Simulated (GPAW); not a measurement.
**A GW chain in GPAW: MoS2**

How does a plane-wave GW calculation on MoS2 run from the first input to the gap?

Main program and level: GPAW 26.7.0; PBE and many-body steps on it, plane waves.

Most raw output is cut from this account.

The database entry behind the starting cell differs from later determinations by our own check (about 0.3 % long), so it need not match the best structure at ambient conditions.

## (1) The starting structure

The cell holds 3 atoms: 1 Mo and 2 S. Cell: a = 3.169 Å, b = 3.169 Å, c = 14.100 Å, α = 90.0°, β = 90.0°, γ = 120.0°. It derives from MoS2. Vacuum lies along c.

## (2) Ground state

This step: GPAW 26.7.0; DFT, PBE, plane waves, PAW.

The ground-state density comes first.

The input, run.py:

```python
import json
import numpy as np
from gpaw.mpi import world
from ase import Atoms
from gpaw import GPAW, PW, FermiDirac

atoms = Atoms(['Mo', 'S', 'S'],
    cell=[[3.1690000000, 0.0000000000, 0.0000000000],
      [-1.5845000000, 2.7444345046, 0.0000000000],
      [0.0000000000, 0.0000000000, 14.1000000000]],
    scaled_positions=[[0.6666666667, 0.3333333333, 0.5000000000],
      [0.3333333333, 0.6666666667, 0.3889965957],
      [0.3333333333, 0.6666666667, 0.6110034043]],
    pbc=(True, True, False))
calc = GPAW(mode=PW(450),
    xc='PBE',
    kpts={'size': (12, 12, 1), 'gamma': True},
    occupations=FermiDirac(0.001),
    nbands=-7,
    convergence={'density': 1e-6, 'bands': -3},
    maxiter=100,
    txt='gs.txt')
atoms.calc = calc
res = {'energy': atoms.get_potential_energy(), 'forces': atoms.get_forces(), 'stress': atoms.get_stress()}
kpts = calc.get_ibz_k_points()
res['kpts'] = kpts
res['eigenvalues'] = [calc.get_eigenvalues(kpt=k) for k in range(len(kpts))]
res['n_electrons'] = calc.get_number_of_electrons()
calc.write('gs.gpw')

if world.rank == 0:
    with open('result.json', 'w') as f:
        json.dump(res, f, default=lambda x: x.tolist())
```

Run with:

```
> mpirun -n 4 gpaw python run.py
```

Elapsed: 6.7 s, on 4 MPI ranks of Arm Neoverse V2, shared host; peak memory 0.69 GiB.

Numbers from this step:

| Item | Value |
| --- | --- |
| total energy | -22.10 eV |
| gap | 1.709 eV |
| k of the valence top | 0.3333, 0.3333, 0 |
| k of the conduction bottom | 0.3333, 0.3333, 0 |
| least direct gap | 1.709 eV |

The gap is direct, at (0.333, 0.333, 0.000).

## (3) Bands along the symmetry lines

The cheap functional maps the bands first; the places of the edges decide which points the dearer methods must see.

The input, run.py:

```python
import json
import numpy as np
from gpaw.mpi import world
from gpaw import GPAW

path = [[0.000000, 0.000000, 0.000000],
    [0.062500, 0.000000, 0.000000],
    [0.125000, 0.000000, 0.000000],
    [0.187500, 0.000000, 0.000000],
    [0.250000, 0.000000, 0.000000],
    [0.312500, 0.000000, 0.000000],
    [0.375000, 0.000000, 0.000000],
    [0.437500, 0.000000, 0.000000],
    [0.500000, 0.000000, 0.000000],
    [0.479167, 0.041667, 0.000000],
    [0.458333, 0.083333, 0.000000],
    [0.437500, 0.125000, 0.000000],
    [0.416667, 0.166667, 0.000000],
    [0.395833, 0.208333, 0.000000],
    [0.375000, 0.250000, 0.000000],
    [0.354167, 0.291667, 0.000000],
    [0.333333, 0.333333, 0.000000],
    [0.291667, 0.291667, 0.000000],
    [0.250000, 0.250000, 0.000000],
    [0.208333, 0.208333, 0.000000],
    [0.166667, 0.166667, 0.000000],
    [0.125000, 0.125000, 0.000000],
    [0.083333, 0.083333, 0.000000],
    [0.041667, 0.041667, 0.000000],
    [0.000000, 0.000000, 0.000000]]
calc = GPAW('gs.gpw').fixed_density(kpts=path,
    symmetry='off',
    nbands=23,
    convergence={'bands': 19},
    txt='bands.txt')
res = {}
kpts = calc.get_ibz_k_points()
res['kpts'] = kpts
res['eigenvalues'] = [calc.get_eigenvalues(kpt=k) for k in range(len(kpts))]
res['n_electrons'] = calc.get_number_of_electrons()

if world.rank == 0:
    with open('result.json', 'w') as f:
        json.dump(res, f, default=lambda x: x.tolist())
```

Run with:

```
> mpirun -n 4 gpaw python run.py
```

Elapsed: 7.2 s, on 4 MPI ranks; peak memory 0.75 GiB; 28 s of CPU time.

This step gave:

* gap: 1.709 eV
* k of the valence top: 0.3333, 0.3333, 0
* k of the conduction bottom: 0.3333, 0.3333, 0
* least direct gap: 1.709 eV

The gap is 1.709 eV, as in the run before at this level.

Electronic bands along the path, in eV, zero at the top of the highest filled band:

```
  point  band 10  band 11  band 12  band 13  band 14  band 15  band 16  band 17
      Γ    -1.80    -1.44    -1.44    -0.03     2.80     2.80     3.04     3.04
halfway    -2.43    -1.73    -1.32    -0.72     2.16     2.38     2.93     3.81
      M    -3.11    -1.87    -0.93    -0.62     2.27     2.78     3.88     4.33
halfway    -3.12    -2.33    -1.88    -0.30     2.16     3.06     3.50     4.41
      K    -3.53    -2.88    -2.14     0.00     1.71     3.05     3.56     4.90
halfway    -3.16    -1.93    -1.03    -0.78     1.93     2.49     2.69     4.20
      Γ    -1.80    -1.44    -1.44    -0.03     2.80     2.80     3.04     3.04
```

## (4) Empty states on the mesh, 12×12×1 mesh, 209 bands

The sums over transitions need many empty states on a uniform mesh; this step solves for them.

The input, run.py:

```python
import json
import numpy as np
from gpaw.mpi import world
from gpaw import GPAW

calc = GPAW('gs.gpw').fixed_density(kpts={'size': (12, 12, 1), 'gamma': True},
    parallel={'domain': 1, 'band': 1},
    txt='nscf.txt')
calc.diagonalize_full_hamiltonian(nbands=209)
calc.write('full.gpw', mode='all')
res = {}
kpts = calc.get_ibz_k_points()
res['kpts'] = kpts
res['eigenvalues'] = [calc.get_eigenvalues(kpt=k) for k in range(len(kpts))]
res['n_electrons'] = calc.get_number_of_electrons()

if world.rank == 0:
    with open('result.json', 'w') as f:
        json.dump(res, f, default=lambda x: x.tolist())
```

Run with:

```
> mpirun -n 4 gpaw python run.py
```

Run time: 81 s. Hardware: 4 MPI ranks; peak memory 3.1 GiB.

Numbers from this step:

| Quantity | Value |
| --- | --- |
| gap | 1.709 eV |
| k of the valence top | 0.3333, 0.3333, 0 |
| k of the conduction bottom | 0.3333, 0.3333, 0 |
| least direct gap | 1.709 eV |
| k points computed | 19 |
| lowest point of the top converged band, above the valence top | 76.2678 eV |

On this mesh the gap is 1.709 eV.

## (5) Screening and self-energy, 12×12×1 mesh, 92 bands, screening to 48 eV

Now the one-shot GW correction: screening in the RPA, then the self-energy of the levels asked for.

This step: G0W0 on PBE, plane waves, PAW.

The input, run.py:

```python
import json
import numpy as np
from gpaw.mpi import world
from gpaw.response.g0w0 import G0W0

gw = G0W0('full.gpw',
    filename='gw',
    kpts=[0, 9],
    bands=(11, 15),
    ecut=48,
    nbands=92,
    truncation='2D',
    integrate_gamma='sphere',
    q0_correction=True,
    frequencies={'type': 'nonlinear', 'domega0': 0.15, 'omega2': 15.0},
    eta=0.1,
    nblocksmax=True)
gw.calculate()
res = {mode: {k: v for k, v in r.items() if k != 'sigma_eskwn'}
       for mode, r in gw.all_results.items()}

if world.rank == 0:
    with open('result.json', 'w') as f:
        json.dump(res, f, default=lambda x: x.tolist())
```

Run with:

```
> mpirun -n 4 gpaw python run.py
```

Wall time 2.4 min (4 MPI ranks); peak memory 2.2 GiB; 9.4 min of CPU time.

This step gave:

```
G0W0 gap on the points computed              : 2.645 eV
least direct G0W0 gap on the computed points : 2.645 eV
Z at the valence top                         : 0.7348
Z at the conduction bottom                   : 0.7321
starting gap on the mesh                     : 1.709 eV
k of the valence top                         : 0.3333, 0.3333, 0
k of the conduction bottom                   : 0.3333, 0.3333, 0
```

The gap on the mesh goes from 1.71 eV to 2.64 eV, a correction of +0.94 eV.

Limits: finite bands, cutoff and mesh; no spin-orbit coupling. v1 is the top filled band, c1 the lowest empty one. Levels before and after the correction, in eV, zero at the valence-band top of each column:

```
           conduction bottom  valence top
Kohn-Sham               1.71         0.00
     G0W0               2.64         0.00
```

```
                        level  energy (eV)
Kohn-Sham  (0.333 0.333 0) v2       -2.143
Kohn-Sham  (0.333 0.333 0) v1        0.000
Kohn-Sham  (0.333 0.333 0) c1        1.709
Kohn-Sham  (0.333 0.333 0) c2        3.048
     G0W0  (0.333 0.333 0) v2       -2.642
     G0W0  (0.333 0.333 0) v1        0.000
     G0W0  (0.333 0.333 0) c1        2.645
     G0W0  (0.333 0.333 0) c2        3.886
```

## (6) Where the time went

Times are wall times on 4 MPI ranks of Arm Neoverse V2, shared host, good to a factor of about two.

```
                          step     time  share  memory (GiB)
                  ground state    6.7 s    3 %          0.69
bands along the symmetry lines    7.2 s    3 %          0.75
      empty states on the mesh     81 s   34 %           3.1
     screening and self-energy  2.4 min   60 %           2.2
```

## (7) Results

| Item | Value |
| --- | --- |
| PBE gap | 1.71 eV, direct |
| G0W0 gap on the mesh | 2.64 eV |
| GW settings | 12×12×1 mesh, 92 bands, screening to 48 eV, full frequency, Hilbert transform |
| known limits | not at the basis limit; no spin-orbit coupling |

What this shows: G0W0 moves the gap on the mesh from 1.71 eV to 2.64 eV (+0.94 eV), with Z of 0.73 and 0.73 at the edges. Only 2 of the mesh's irreducible points were corrected, so a valley elsewhere could overtake. The dearest step here is «screening and self-energy». Bands and cutoff are finite, so the gap is not at the basis limit. The miss can reach some tenths of an eV and take either sign; the mesh is an error of its own. These stock PAW sets were not made for GW. In the G0W0 run levels were corrected at 2 k points alone, so a gap called «on the mesh» is the least over those, and an edge elsewhere would be missed. The many-body steps are scalar-relativistic: spin-orbit coupling is not in them.

[Paths, hosts, dates, memory and timing lines, banners, echoed tables and standing remarks are left out of the program output.]

[Logs are printed without paths, hosts, clocks, repeated set-up lines and the standing remarks that a program may print on its own settings, such as how far it seeks lower states.]

[Runs of the session that timed out or met a known fault of the program may be left out.]

[Hosts, paths, dates, database ids (printed as entryN), source tags and the programs' standing remarks are cut or masked in the printed files.]
